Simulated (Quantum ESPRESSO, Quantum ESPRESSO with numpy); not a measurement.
# CuCl: |S| of holes against n = N_ionised, fitted and tested on a withheld row

System: CuCl, 1 Cu and 1 Cl in the cell, space group F-43m. Cell as run: a = 3.678, b = 3.678, c = 3.678 Å, angles 60.0, 60.0, 60.0°, 2 atoms. From the study “CuCl: polar coupling, polarons and model mobilities”.

Method: DFT LDA, scalar-relativistic, plane waves, GBRV ultrasoft pseudopotentials (Quantum ESPRESSO 7.5). Settings shared by all rows: cutoff 45 Ry, fixed occupations. The relaxation-time mobilities include in-scattering, computed again from the inputs after a first pass without it. The continuum model cannot tell whether a carrier traps itself on a few atoms, as holes do in many halides and oxides. Two models stand side by side: the polaron model dresses the carrier and counts polar modes alone, while the relaxation-time model keeps the bare mass and adds acoustic and impurity scattering, so their mobilities need not agree. Hellwarth's formula also reads low where kT is well under the phonon energy, by about 3kT/2ħω. These are closed-form models on parabolic, isotropic bands, good for trends.

Parabolic valleys; elastic rates added, polar scattering with in-scattering (Rode's ladder).

Results; the value marked ? is withheld:

```
n = N_ionised (cm⁻³)  |S| of holes (μV/K)
            1.000e15                 1233
            1.000e16                 1036
            1.000e17                  842
            1.000e18                  659
            1.000e19                    ?
            1.000e20                  270
```

**Question.** Fit the rows given and predict the |S| of holes at n = N_ionised = 1.000e19 cm⁻³.

**Law.** For a non-degenerate semiconductor the Seebeck coefficient moves by (k/e) ln 10 = 198 μV/K for each decade of carriers, a straight line in log10 n. Only rows with |S| over 200 μV/K (a picked bound, near the onset of degeneracy) and past any maximum of |S| are used. In symbols, S = c0 + c1 log10 n, with |S| of holes in μV/K.

**Fit.** Least squares on 5 rows: the means are 17.2 for log10 n and 808 for the value; the sums about the means are Sxx = 14.8 and Sxy = -2841. So c1 = Sxy/Sxx = -191.96 and c0 = 808 − c1 × 17.2 = 4109.7.

```
n = N_ionised (cm⁻³)  log10 n  computed     fit  computed − fit
            1.000e15       15      1233  1230.3             2.7
            1.000e16       16      1036  1038.3            -2.3
            1.000e17       17       842   846.4            -4.4
            1.000e18       18       659   654.4             4.6
            1.000e20       20       270   270.5            -0.5
```

The slope is -192 μV/K a decade, 97 % of the non-degenerate 198.

**Prediction.** At n = N_ionised = 1.000e19 cm⁻³, log10 n = 19, so the law predicts 462.5 μV/K. The computed value is 478 μV/K, 15.5 above the prediction (3.4 % of it). The row lies between fitted rows, so this is an interpolation. The miss is 4.8 times the rms residual of the fit, 3.3.

So the prediction fails: the law follows the fitted rows but not this one.

Wall times in the study that this comes from, which may hold more runs than are used here (LDA, CuCl, 2 atoms, cutoff 45 Ry), on shared hosts:

| program | run | k-mesh | dense mesh | hardware | runs | wall time |
| --- | --- | --- | --- | --- | --- | --- |
| Quantum ESPRESSO's pw.x | SCF | 6×6×6 | – | 4 MPI ranks of Arm Neoverse V2 | 3 | 3.5 to 5.1 s each |
| Quantum ESPRESSO's pw.x | cell relaxation | 12×12×12 | – | 4 MPI ranks of Arm Neoverse V2 | 1 | 3.7 min |
| Quantum ESPRESSO's pw.x | SCF | 12×12×12 | – | 4 MPI ranks of Arm Neoverse V2 | 1 | 25 s |
| Quantum ESPRESSO's pw.x | states at fixed density | 22×22×22 | 22×22×22 | 4 MPI ranks of Arm Neoverse V2 | 1 | 73 s |
| Quantum ESPRESSO's pw.x | bands at fixed density | – | – | 4 MPI ranks of Arm Neoverse V2 | 8 | 1.1 to 8.2 s each |
| Quantum ESPRESSO's pw.x | relaxation of atoms | 6×6×6 | – | 4 MPI ranks of Arm Neoverse V2 | 4 | 16 to 53 s each |
| Quantum ESPRESSO's ph.x | phonons by linear response | 12×12×12 | – | 4 MPI ranks of Arm Neoverse V2 | 1 | 8.6 min |
| Quantum ESPRESSO's dynmat.x | zone-centre modes, IR and Raman | 12×12×12 | – | 1 thread of Arm Neoverse V2 | 2 | 0.44 s each |

Each time is that of one step. Some steps read the files of earlier runs, which need not all be listed here.

[Launcher and loader lines and one remark on files are left out of these logs.]

[Logs are printed without paths, hosts, clocks, repeated set-up lines and the standing remarks that a program may print on its own settings, such as how far it seeks lower states.]

[Hosts, paths, dates, database ids (printed as entryN), source tags and the programs' standing remarks are cut or masked in the printed files.]
